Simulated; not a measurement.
**Ta_i (6-fold void) (+2) in a 40-atom cell of KTaO3 (Pm-3m)**

Wanted: the geometry of Ta_i (6-fold void) at charge +2 in KTaO3 (Pm-3m), and the states that it brings. We take a cell of 40 host atoms with 1 Ta put in.

Calculated with an electronic-structure code; plane-wave PAW DFT, LDA, PBEsol and r2SCAN; relaxation and single points of a defect supercell at fixed charge in a uniform background.

## Step 1: Starting point

The cell holds 41 atoms: 8 K, 9 Ta and 24 O. Cell: a = 7.904 Å, b = 7.904 Å, c = 7.904 Å, α = 90.0°, β = 90.0°, γ = 90.0°. It derives from KTaO3 (space group Pm-3m). Nearest the centre at fractional (0.250, 0.250, 1.000): Ta41 at 0.00 Å, K1 at 1.98 Å, K6 at 1.98 Å, O3 at 1.98 Å, O15 at 1.98 Å, O23 at 1.98 Å, O5 at 1.98 Å, Ta12 at 2.79 Å. The cell carries charge +2.

Structure file:

```xyz
41
Lattice="7.9040 0.0000 0.0000 0.0000 7.9040 0.0000 0.0000 0.0000 7.9040" Properties=species:S:1:pos:R:3 pbc="T T T"
K     1.9760    1.9760    1.9760
Ta    0.0000    0.0000    0.0000
O     0.0000    1.9760    0.0000
O     0.0000    0.0000    1.9760
O     1.9760    0.0000    0.0000
K     1.9760    1.9760    5.9280
Ta    0.0000    0.0000    3.9520
O     0.0000    1.9760    3.9520
O     0.0000    0.0000    5.9280
O     1.9760    0.0000    3.9520
K     1.9760    5.9280    1.9760
Ta    0.0000    3.9520    0.0000
O     0.0000    5.9280    0.0000
O     0.0000    3.9520    1.9760
O     1.9760    3.9520    0.0000
K     1.9760    5.9280    5.9280
Ta    0.0000    3.9520    3.9520
O     0.0000    5.9280    3.9520
O     0.0000    3.9520    5.9280
O     1.9760    3.9520    3.9520
K     5.9280    1.9760    1.9760
Ta    3.9520    0.0000    0.0000
O     3.9520    1.9760    0.0000
O     3.9520    0.0000    1.9760
O     5.9280    0.0000    0.0000
K     5.9280    1.9760    5.9280
Ta    3.9520    0.0000    3.9520
O     3.9520    1.9760    3.9520
O     3.9520    0.0000    5.9280
O     5.9280    0.0000    3.9520
K     5.9280    5.9280    1.9760
Ta    3.9520    3.9520    0.0000
O     3.9520    5.9280    0.0000
O     3.9520    3.9520    1.9760
O     5.9280    3.9520    0.0000
K     5.9280    5.9280    5.9280
Ta    3.9520    3.9520    3.9520
O     3.9520    5.9280    3.9520
O     3.9520    3.9520    5.9280
O     5.9280    3.9520    3.9520
Ta    1.9760    1.9760    7.9040
```

Known beforehand: the electronic dielectric constant, 5.45, and the static one, 231.95, computed on the host (DFPT, LDA).

The cell's shortest repeat is 7.9 Å.

Spin is on, and the cell's moment is fixed at 1 μB.

## Step 2: Geometry, LDA

Each atom starts 0.03 Å or so off its site in a random direction: a symmetric start keeps its symmetry, and would miss off-centre moves and Jahn–Teller distortions. Forces are taken at one point at (¼, ¼, ¼). The cell holds 2 electrons fewer than the neutral one, with a uniform background that keeps it neutral on the whole. The electron count is odd, so at least one spin is unpaired; this run locks the moment at 1 μB.

qp2_M1.relax/input.yaml reads:

```yaml
crystal:
  lattice:
    - [3.95197806, 0.0, 0.0]
    - [0.0, 3.95197806, 0.0]
    - [0.0, 0.0, 3.95197806]
  atoms:
    - { symbol: K, position: [0.5, 0.5, 0.5] }
    - { symbol: Ta, position: [0.0, 0.0, 0.0] }
    - { symbol: O, position: [0.0, 0.5, 0.0] }
    - { symbol: O, position: [0.0, 0.0, 0.5] }
    - { symbol: O, position: [0.5, 0.0, 0.0] }
  supercell: [2, 2, 2]
  defects: [{ interstitial: { symbol: Ta, position: [0.25, 0.25, 1.0] } }]
total_charge: 2
basis:
  ecutwfc: 420
  xc_grid: 2
hamiltonian:
  xc: lda
kpoints:
  mp_grid: { grid: [1, 1, 1], shift: [0.25, 0.25, 0.25] }
magnetization:
  spin_polarized: true
  initial_magnetization: 1
  spin_locking: { lock_magnetization: hard }
scf:
  occupations: { method: fixed }
  max_iter: 100
output:
  forces: true
  charged_corrections: { epsilon: 5.45, static_epsilon: 231.95 }
relax:
  f_tol: 0.01
  max_steps: 80
  random_displacement: { amplitude: 0.03, seed: 8202 }
checkpoint:
  write: "../qp2_M1.relax.run"
  compress: false
  write_wavefunctions: true
  write_every: 100000
```

Started as:

```console
dft run input.yaml --threads 4 --pin off --max-ram 6594MiB --backend cpu --events-out ev --progress --plain --runs-dir out
```

Numbers of over 12 decimals in the logs are rounded to 6 here.

The program printed:

```text
[... repeated set-up lines and file paths are left out, and long positions are rounded to six places ...]
Engine: dft, x86_64-unknown-linux-gnu
Pseudopotentials: kind: paw
Pseudopotential: K, paw, valence charge 9, recommended cutoff 420 eV (normal), K.paw
Pseudopotential: Ta, paw, valence charge 13, recommended cutoff 420 eV (normal), Ta.paw
Pseudopotential: O, paw, valence charge 6, recommended cutoff 420 eV (normal), O.paw
Functional definition: SPW92
  exchange = slater_x
  correlation = pw_c
Crystal: 41 atoms, lattice volume = 493.780 Å³
Basis set: ecut = 420 eV, 9771 PW (Γ), exchange–correlation on 108×108×108 points (8 copies of the dense FFT grid, shifted against one another)
Bands: 207, of which v1, the nominal top of the filled ones, is band 166 counted from 1 (165 counted from 0)
Symmetry: 1 space group operations
k-points: 1
Non-local potential: K, projectors of the file, l = 0: 3, l = 1: 2, l = 2: 2
Non-local potential: Ta, projectors of the file, l = 0: 3, l = 1: 2, l = 2: 2, l = 3: 1
Non-local potential: O, projectors of the file, l = 0: 2, l = 1: 2, l = 2: 1
PAW form: soft (Blöchl's): semilocal exchange-correlation on the pseudo side does not see the compensation charge
PAW frozen core: K, regenerated for the run's functional, and the local potential with it (the file was generated under x = pbe(κ = 0.804, μ = 0.219515), c = pbe(β = 0.066725))
PAW frozen core: Ta, regenerated for the run's functional, and the local potential with it (the file was generated under x = pbe(κ = 0.804, μ = 0.219515), c = pbe(β = 0.066725))
PAW frozen core: O, regenerated for the run's functional, and the local potential with it (the file was generated under x = pbe(κ = 0.804, μ = 0.219515), c = pbe(β = 0.066725))
PAW one-centre angular grid: K, 110 points (default); XC on 64 Gauss nodes
PAW one-centre angular grid: Ta, 590 points (default); XC on 64 Gauss nodes
PAW one-centre angular grid: O, 110 points (default); XC on 64 Gauss nodes
Initial density: superposition of atomic densities (chi_scale 0.1, normalization cell, long waves kept (reshape's long-wave potential 0.22 eV rms))
Starting moments: Σ|m| = 1 μB on 41 of 41 sites
Initial wavefunctions: pseudopotential atomic-orbital guess
Functional: x = slater, c = lda
SCF iter   1: F=—  HF=-112518.904021 eV  |F-HF|=—  |Δ(HF+E_count)|=         —  Δρ=4.85e-2 (↑4.62e-2 ↓4.85e-2)  dr2=1.16e2  dr2_m=6.94e-2  M=1.000 μB ∫|m|=1.041 μB  β_m=0.30  ethr=3.10e-3  ⟨swp⟩=5.0  Hψ=1310  notcnv=0  defer=78
preconditioner: auto → Resta (q_TF=auto, 2.552 Å⁻¹)  ε∞=4.9  [insulator: Δε(μ)=0.054 eV  Ē_g=13.256 eV  n_scr=146 (ndim 8)  ℏωp=26.0 eV  f_vac=0.000  ε∞_Penn≈4.9]
spin=Collinear: Resta preconditioning applied to the charge; magnetization (m = ρ↑ − ρ↓) channel mixes plain (no charge-response kernel on spin).
SCF iter   2: F=—  HF=-112504.923242 eV  |F-HF|=—  |Δ(HF+E_count)|=    1.40e1  Δρ=2.55e-2 (↑2.42e-2 ↓2.55e-2)  dr2=1.26e1  dr2_m=8.68e-2  M=1.000 μB ∫|m|=1.076 μB  β_m=0.34  ethr=3.10e-3  ⟨swp⟩=5.0  Hψ=810  notcnv=0  defer=75
SCF iter   3: F=—  HF=-112502.797750 eV  |F-HF|=—  |Δ(HF+E_count)|=    2.13e0  Δρ=1.66e-2 (↑1.66e-2 ↓1.59e-2)  dr2=3.69e0  dr2_m=1.42e-1  M=1.000 μB ∫|m|=1.060 μB  β_m=0.43  ethr=3.10e-3  ⟨swp⟩=2.0  Hψ=569  notcnv=0  defer=79
SCF iter   4: F=—  HF=-112502.099722 eV  |F-HF|=—  |Δ(HF+E_count)|=   6.98e-1  Δρ=1.31e-2 (↑1.31e-2 ↓9.15e-3)  dr2=1.59e0  dr2_m=1.40e-1  M=1.000 μB ∫|m|=1.050 μB  β_m=0.51  ethr=1.12e-3  ⟨swp⟩=2.0  Hψ=497  notcnv=0  defer=79
SCF iter   5: F=—  HF=-112501.832853 eV  |F-HF|=—  |Δ(HF+E_count)|=   2.67e-1  Δρ=9.30e-3 (↑9.30e-3 ↓4.05e-3)  dr2=6.27e-1  dr2_m=7.07e-2  M=1.000 μB ∫|m|=1.110 μB  β_m=0.47  ethr=4.81e-4  ⟨swp⟩=2.5  Hψ=654  notcnv=0  defer=79
SCF iter   6: F=—  HF=-112501.757066 eV  |F-HF|=—  |Δ(HF+E_count)|=   7.58e-2  Δρ=5.45e-3 (↑5.45e-3 ↓1.71e-3)  dr2=1.41e-1  dr2_m=2.80e-2  M=1.000 μB ∫|m|=1.125 μB  β_m=0.68  ethr=1.89e-4  ⟨swp⟩=2.0  Hψ=592  notcnv=0  defer=79
SCF iter   7: F=—  HF=-112501.748279 eV  |F-HF|=—  |Δ(HF+E_count)|=   8.79e-3  Δρ=2.41e-3 (↑2.41e-3 ↓1.55e-3)  dr2=3.94e-2  dr2_m=7.12e-3  M=1.000 μB ∫|m|=1.258 μB  β_m=0.63  ethr=4.27e-5  ⟨swp⟩=2.5  Hψ=683  notcnv=0  defer=78
SCF iter   8: F=—  HF=-112501.745214 eV  |F-HF|=—  |Δ(HF+E_count)|=   3.07e-3  Δρ=2.39e-3 (↑2.39e-3 ↓1.03e-3)  dr2=2.28e-2  dr2_m=7.96e-3  M=1.000 μB ∫|m|=1.297 μB  β_m=0.81  ethr=1.19e-5  ⟨swp⟩=2.5  Hψ=627  notcnv=0  defer=79
SCF iter   9: F=—  HF=-112501.746802 eV  |F-HF|=—  |Δ(HF+E_count)|=   1.59e-3  Δρ=1.19e-3 (↑1.19e-3 ↓5.87e-4)  dr2=9.68e-3  dr2_m=1.35e-3  M=1.000 μB ∫|m|=1.369 μB  β_m=0.71  ethr=6.88e-6  ⟨swp⟩=3.0  Hψ=733  notcnv=0  defer=78
SCF iter  10: F=—  HF=-112501.745836 eV  |F-HF|=—  |Δ(HF+E_count)|=   9.66e-4  Δρ=8.90e-4 (↑8.90e-4 ↓2.54e-4)  dr2=4.10e-3  dr2_m=6.76e-4  M=1.000 μB ∫|m|=1.339 μB  β_m=0.71  ethr=2.92e-6  ⟨swp⟩=2.0  Hψ=634  notcnv=0  defer=75
SCF iter  11: F=—  HF=-112501.745530 eV  |F-HF|=—  |Δ(HF+E_count)|=   3.06e-4  Δρ=2.18e-4 (↑2.18e-4 ↓1.45e-4)  dr2=4.08e-4  dr2_m=4.51e-5  M=1.000 μB ∫|m|=1.342 μB  β_m=0.60  ethr=1.24e-6  ⟨swp⟩=2.0  Hψ=495  notcnv=0  defer=69
SCF iter  12: F=—  HF=-112501.746599 eV  |F-HF|=—  |Δ(HF+E_count)|=   1.07e-3  Δρ=1.29e-4 (↑1.29e-4 ↓4.27e-5)  dr2=5.93e-5  dr2_m=2.40e-5  M=1.000 μB ∫|m|=1.340 μB  β_m=0.76  ethr=1.23e-7  ⟨swp⟩=2.0  Hψ=601  notcnv=0  defer=68
SCF iter  13: F=—  HF=-112501.746598 eV  |F-HF|=—  |Δ(HF+E_count)|=   7.05e-7  Δρ=7.79e-5 (↑7.79e-5 ↓2.71e-5)  dr2=2.69e-5  dr2_m=9.52e-6  M=1.000 μB ∫|m|=1.338 μB  β_m=0.88  ethr=1.79e-8  ⟨swp⟩=2.0  Hψ=725  notcnv=0  defer=68
SCF iter  14: F=—  HF=-112501.746600 eV  |F-HF|=—  |Δ(HF+E_count)|=   1.86e-6  Δρ=5.77e-5 (↑5.77e-5 ↓2.27e-5)  dr2=2.40e-5  dr2_m=2.74e-6  M=1.000 μB ∫|m|=1.338 μB  β_m=0.67  ethr=8.14e-9  ⟨swp⟩=2.5  Hψ=678  notcnv=0  defer=68
SCF iter  15: F=—  HF=-112501.746598 eV  |F-HF|=—  |Δ(HF+E_count)|=   2.29e-6  Δρ=1.71e-5 (↑1.71e-5 ↓3.91e-6)  dr2=1.13e-6  dr2_m=3.71e-7  M=1.000 μB ∫|m|=1.338 μB  β_m=0.79  ethr=7.55e-10  ⟨swp⟩=3.0  Hψ=1342  notcnv=0
SCF iter  16: F=—  HF=-112501.746598 eV  |F-HF|=—  |Δ(HF+E_count)|=   1.67e-8  Δρ=8.69e-6 (↑8.69e-6 ↓3.49e-6)  dr2=3.95e-7  dr2_m=8.33e-8  M=1.000 μB ∫|m|=1.338 μB  β_m=0.69  ethr=3.40e-10  ⟨swp⟩=3.0  Hψ=991  notcnv=0
SCF iter  17: F=—  HF=-112501.746598 eV  |F-HF|=—  |Δ(HF+E_count)|=   4.14e-8  Δρ=2.72e-6 (↑2.72e-6 ↓1.55e-6)  dr2=4.47e-8  dr2_m=1.42e-8  M=1.000 μB ∫|m|=1.338 μB  β_m=0.73  ethr=1.19e-10  ⟨swp⟩=3.0  Hψ=981  notcnv=0
[...]
relax step  14: F+E_penalty+E_count = -112508.63085806 eV  Δ(F+E_penalty+E_count) = -4.259e-2 eV  max|allowed force component| = 2.053e-1 eV/Å  Δτ_max = 0.1283 Å  (7 SCF iters, dr2 threshold 1.84e-5 eV, accepted)
relax step  15: F+E_penalty+E_count = -112508.63184825 eV  Δ(F+E_penalty+E_count) = -9.902e-4 eV  max|allowed force component| = 4.536e-1 eV/Å  Δτ_max = 0.1673 Å  (8 SCF iters, dr2 threshold 8.97e-6 eV, accepted)
relax step  16: F+E_penalty+E_count = -112508.68038498 eV  Δ(F+E_penalty+E_count) = -4.854e-2 eV  max|allowed force component| = 3.439e-1 eV/Å  Δτ_max = 0.0742 Å  (5 SCF iters, dr2 threshold 1.00e-4 eV, accepted)
relax step  17: F+E_penalty+E_count = -112508.80337644 eV  Δ(F+E_penalty+E_count) = -1.230e-1 eV  max|allowed force component| = 7.584e-1 eV/Å  Δτ_max = 0.1936 Å  (6 SCF iters, dr2 threshold 6.80e-5 eV, accepted)
relax step  18: F+E_penalty+E_count = -112508.93903103 eV  Δ(F+E_penalty+E_count) = -1.357e-1 eV  max|allowed force component| = 7.121e-1 eV/Å  Δτ_max = 0.1942 Å  (8 SCF iters, dr2 threshold 1.00e-4 eV, accepted)
relax step  19: F+E_penalty+E_count = -112509.03280305 eV  Δ(F+E_penalty+E_count) = -9.377e-2 eV  max|allowed force component| = 4.457e-1 eV/Å  Δτ_max = 0.0577 Å  (7 SCF iters, dr2 threshold 1.00e-4 eV, accepted)
relax step  20: F+E_penalty+E_count = -112509.03902606 eV  Δ(F+E_penalty+E_count) = -6.223e-3 eV  max|allowed force component| = 4.389e-1 eV/Å  Δτ_max = 0.1371 Å  (7 SCF iters, dr2 threshold 7.78e-5 eV, accepted)
relax step  21: F+E_penalty+E_count = -112509.07446184 eV  Δ(F+E_penalty+E_count) = -3.544e-2 eV  max|allowed force component| = 1.727e-1 eV/Å  Δτ_max = 0.0663 Å  (5 SCF iters, dr2 threshold 7.55e-5 eV, accepted)
relax step  22: F+E_penalty+E_count = -112509.07269208 eV  Δ(F+E_penalty+E_count) = +1.770e-3 eV  max|allowed force component| = 2.451e-1 eV/Å  Δτ_max = 0.0270 Å  (7 SCF iters, dr2 threshold 4.62e-6 eV, rejected (line search))
relax step  23: F+E_penalty+E_count = -112509.08167073 eV  Δ(F+E_penalty+E_count) = -7.209e-3 eV  max|allowed force component| = 3.523e-2 eV/Å  Δτ_max = 0.0132 Å  (8 SCF iters, accepted)
relax step  24: F+E_penalty+E_count = -112509.08193389 eV  Δ(F+E_penalty+E_count) = -2.632e-4 eV  max|allowed force component| = 3.974e-2 eV/Å  Δτ_max = 0.0116 Å  (8 SCF iters, accepted)
relax step  25: F+E_penalty+E_count = -112509.08199729 eV  Δ(F+E_penalty+E_count) = -6.340e-5 eV  max|allowed force component| = 2.585e-2 eV/Å  Δτ_max = 0.0068 Å  (8 SCF iters, accepted)
relax step  26: F+E_penalty+E_count = -112509.08214801 eV  Δ(F+E_penalty+E_count) = -1.507e-4 eV  max|allowed force component| = 4.367e-3 eV/Å  Δτ_max = 0.0023 Å  (6 SCF iters, dr2 threshold 2.83e-7 eV, accepted)
iter 1 solved again at ethr=3.69e-12 eV; its pass at ethr=3.10e-3 eV (dr2=1.22e-8 eV) is discarded
SCF iter   1: F=—  HF=-112509.082148 eV  |F-HF|=—  |Δ(HF+E_count)|=         —  Δρ=8.20e-7 (↑8.20e-7 ↓8.14e-7)  dr2=1.20e-8  dr2_m=7.81e-11  M=1.000 μB ∫|m|=1.043 μB  β_m=0.30  ethr=3.69e-12  ⟨swp⟩=1.0  Hψ=1016  notcnv=0  defer=68
SCF iter   2: F=-112509.082148 eV  HF=-112509.082148 eV  |F-HF|=1.76e-9  |Δ(HF+E_count)|=  8.88e-10  Δρ=5.67e-7 (↑5.67e-7 ↓5.66e-7)  dr2=6.10e-9  dr2_m=3.47e-11  M=1.000 μB ∫|m|=1.043 μB  ethr=3.64e-12  ⟨swp⟩=2.0  Hψ=663  notcnv=0
SCF 27 converged in 2 iterations: F = -112509.082148 eV  dr2 = 6.10e-9
relax step  27: F+E_penalty+E_count = -112509.08214802 eV  Δ(F+E_penalty+E_count) = -2.459e-9 eV  max|allowed force component| = 4.370e-3 eV/Å  Δτ_max = 0.0000 Å  (2 SCF iters, accepted)
NSCF: frozen V_eff on 1 k-points
the band table was solved once a step of the walk had ended and its energy, with any forces and stress, was formed, with the checks that follow a solve (1855 applications of the Hamiltonian). They found nothing against the state; [...]
SCF converged after 2 iterations
Magnetization: 1.0000 μB (166.0000 up, 165.0000 down)
Absolute magnetization: 1.0463 μB (∫|ρ↑−ρ↓|, with the PAW one-centre terms)
Spin contamination: 0.0012 ħ² per cell (⟨S²⟩ above its minimum at these occupations)
Per-site moments (μB) at R_I (Å): [(0.029934, 0.949733), (0.035915, 0.785944), (0.021553, 0.816980), [... 38 left out ...]
Free energy (F): -112509.082148 eV
Harris-Foulkes:  -112509.082148 eV  (|F-HF|=1.76e-9)
Internal energy: -112509.082148 eV  (E = F + TS)
E sigma→0 (E₀):  -112509.082148 eV
Fermi energy:    12.363541 (↑ 12.363541, ↓ 11.538075) eV
--- Per-component energies (eV) ---
  E_band       = -1965.714732
  E_kinetic    = 9514.711462
  E_local      = -18160.511597  (includes V_loc(G=0)·N_el)
  E_nonlocal   = 1504.444481
  E_hartree    = 6375.301492
  E_xc         = -4752.197556
  E_vxc        = -5378.291463  (∫ρ·V_xc dr)
  E_paw        = -82818.707787  (= ΣΔE_a)
  E_vpaw       = -2196.731939  (= ΣTr[D̂ρ^β])
  E_aug_tail   = 0.060869  (compensation charges beyond the density's cutoff)
  E_ewald      = -24178.899752
  E_core_change = 6.716240  (= ΣΔE_core)
  E_smearing   = -0.000000  (= −TS)
  E_closure    = 0.000000  (closes the sum)
  E_deformation_potential = 40.495703  (in the stress; not in F)
  Σ components = -112509.082148   (vs F -112509.082148, Δ=0.00e0)
--- Forces (eV/Å), atoms counted from 1 ---
  atom   1  K     -0.00099613    -0.00046077     0.00054038
  atom   2  Ta    -0.00291072    -0.00196555    -0.00149760
  atom   3  O      0.00116242     0.00075445    -0.00091931
  [... 1 atom left out ...]
  atom   5  O      0.00062459     0.00167611    -0.00070421
  atom   6  K     -0.00017181     0.00014211    -0.00115014
  [... 5 atoms left out ...]
  atom  12  Ta    -0.00078866    -0.00367354     0.00079314
  [... 2 atoms left out ...]
  atom  15  O     -0.00087635    -0.00014797    -0.00041275
  [... 6 atoms left out ...]
  atom  22  Ta    -0.00436965    -0.00046788    -0.00012950
  atom  23  O      0.00055922    -0.00024447    -0.00087451
  [... 8 atoms left out ...]
  atom  32  Ta    -0.00178917    -0.00154506     0.00129354
  [... 8 atoms left out ...]
  atom  41  Ta    -0.00129271    -0.00330497    -0.00039231
  max |Σ_I F_I| component: 2.56e-5 eV/Å
--- Charged-cell corrections in eV (Makov–Payne, q = +2.000 e, ε = 231.950) ---
  F (periodic)     = -112509.082148  (uncorrected; the corrections below are reported, never added to it)
  E_corr1          = +0.044571  (monopole, q²α_M/2εL)
  F Makov-Payne    = -112509.037577  (F + E_corr1; no measured alignment; for a localised charge, not one spread in a band: unchecked)
  no potential alignment in this run, which stands beside a crystal: run the host's input off dft write-host-input, and read the two finished runs by dft place-levels (neither reads a slab, a wire or a sheet, whose cell leaves a vacuum)
--- Band table (eV) ---
  k-point 0 ↑: bands = ["-57.6691", "-57.5920", "-57.5549", "-57.4858", [... 199 left out ...] "18.2673", "18.2752", "18.4688", "18.5134"]
  k-point 0 ↓: bands = ["-57.6560", "-57.5677", "-57.5491", "-57.4726", [... 199 left out ...] "18.2831", "18.2855", "18.4864", "18.5291"]
--- Relaxed structure (27 steps of the walk, 25 accepted, 0 SCFs on fresh bases) ---
  F+E_penalty+E_count = -112509.08214802 eV   max|allowed force component| = 4.370e-3 eV/Å
  atoms:
    - { symbol: K, position: [0.278836, 0.278593, 0.347618] }
    - { symbol: Ta, position: [-0.012588, -0.012486, -0.027586] }
    - { symbol: O, position: [-0.023194, 0.250988, -0.034483] }
    [... 1 atom left out ...]
    - { symbol: O, position: [0.250902, -0.022948, -0.034320] }
    - { symbol: K, position: [0.259328, 0.259218, 0.716923] }
    [... 5 atoms left out ...]
    - { symbol: Ta, position: [-0.014014, 0.505036, -0.003022] }
    [... 2 atoms left out ...]
    - { symbol: O, position: [0.239777, 0.461399, 0.005841] }
    [... 6 atoms left out ...]
    - { symbol: Ta, position: [0.504910, -0.013917, -0.002833] }
    - { symbol: O, position: [0.461147, 0.239842, 0.006144] }
    [... 8 atoms left out ...]
    - { symbol: Ta, position: [0.497399, 0.497490, 0.008399] }
    [... 8 atoms left out ...]
    - { symbol: Ta, position: [0.201480, 0.201823, 0.064985] }
```

Wall time 3.5 min (4 threads of Intel Xeon Platinum 8488C (Sapphire Rapids), shared host); peak memory 1.4 GiB; 13 min of CPU time.

The steps of the relaxation (22 of 27):

| step | energy less that of the first step (eV) | largest force component (eV/Å) |
| --- | --- | --- |
| 1 | 0.0000 | 13.7900 |
| 2 | -4.5309 | 5.2279 |
| 3 | -5.9782 | 1.9414 |
| 5 | -6.3323 | 0.2318 |
| 6 | -6.3697 | 0.6418 |
| 7 | -6.1144 | 1.5185 |
| 8 | -6.7097 | 0.9223 |
| 10 | -6.7564 | 1.0998 |
| 11 | -6.8104 | 0.3133 |
| 12 | -6.8126 | 0.6375 |
| 13 | -6.8417 | 0.2942 |
| 15 | -6.8853 | 0.4536 |
| 16 | -6.9338 | 0.3439 |
| 17 | -7.0568 | 0.7584 |
| 18 | -7.1924 | 0.7121 |
| 20 | -7.2924 | 0.4389 |
| 21 | -7.3279 | 0.1727 |
| 22 | -7.3261 | 0.2451 |
| 23 | -7.3351 | 0.0352 |
| 25 | -7.3354 | 0.0259 |
| 26 | -7.3356 | 0.0044 |
| 27 | -7.3356 | 0.0044 |

Relaxation steps 7, 22 were tried and not accepted.

The atoms that moved most (Å, from the sites as typed, ahead of the random displacement, the mean shift of all atoms taken out):

| atom | dx | dy | dz | length |
| --- | --- | --- | --- | --- |
| K1 | 0.226 | 0.224 | 0.774 | 0.837 |
| Ta41 | -0.385 | -0.383 | 0.516 | 0.749 |
| O4 | 0.421 | 0.422 | -0.184 | 0.624 |
| O3 | -0.185 | 0.006 | -0.270 | 0.327 |
| O5 | 0.005 | -0.183 | -0.268 | 0.325 |
| O23 | -0.309 | -0.082 | 0.051 | 0.324 |
| O15 | -0.083 | -0.307 | 0.049 | 0.322 |
| K6 | 0.072 | 0.071 | -0.259 | 0.278 |

The largest force component ends at 0.0044 eV/Å, within the tolerance of 0.01 eV/Å. The energy fell by 7.34 eV, counted from the randomly displaced start.

Neighbours of Ta41 at the end:

| atom | distance (Å) |
| --- | --- |
| O3 | 1.981 |
| O5 | 1.981 |
| O4 | 2.090 |
| O23 | 2.126 |
| O15 | 2.126 |
| K1 | 2.394 |
| Ta2 | 2.503 |
| K6 | 2.825 |

[end of part 1 of 2]

[Logs are printed without paths, hosts, clocks, repeated set-up lines and the standing remarks that a program may print on its own settings, such as how far it seeks lower states.]

[Hosts, paths, dates, database ids (printed as entryN), source tags and the programs' standing remarks are cut or masked in the printed files.]

[A defect's name tells the site on which it was built; relaxed atoms can leave that site.]

[For some hosts the program warned that the k-mesh of the response run may be too coarse for force constants and the static dielectric constant; such warnings are not shown here.]
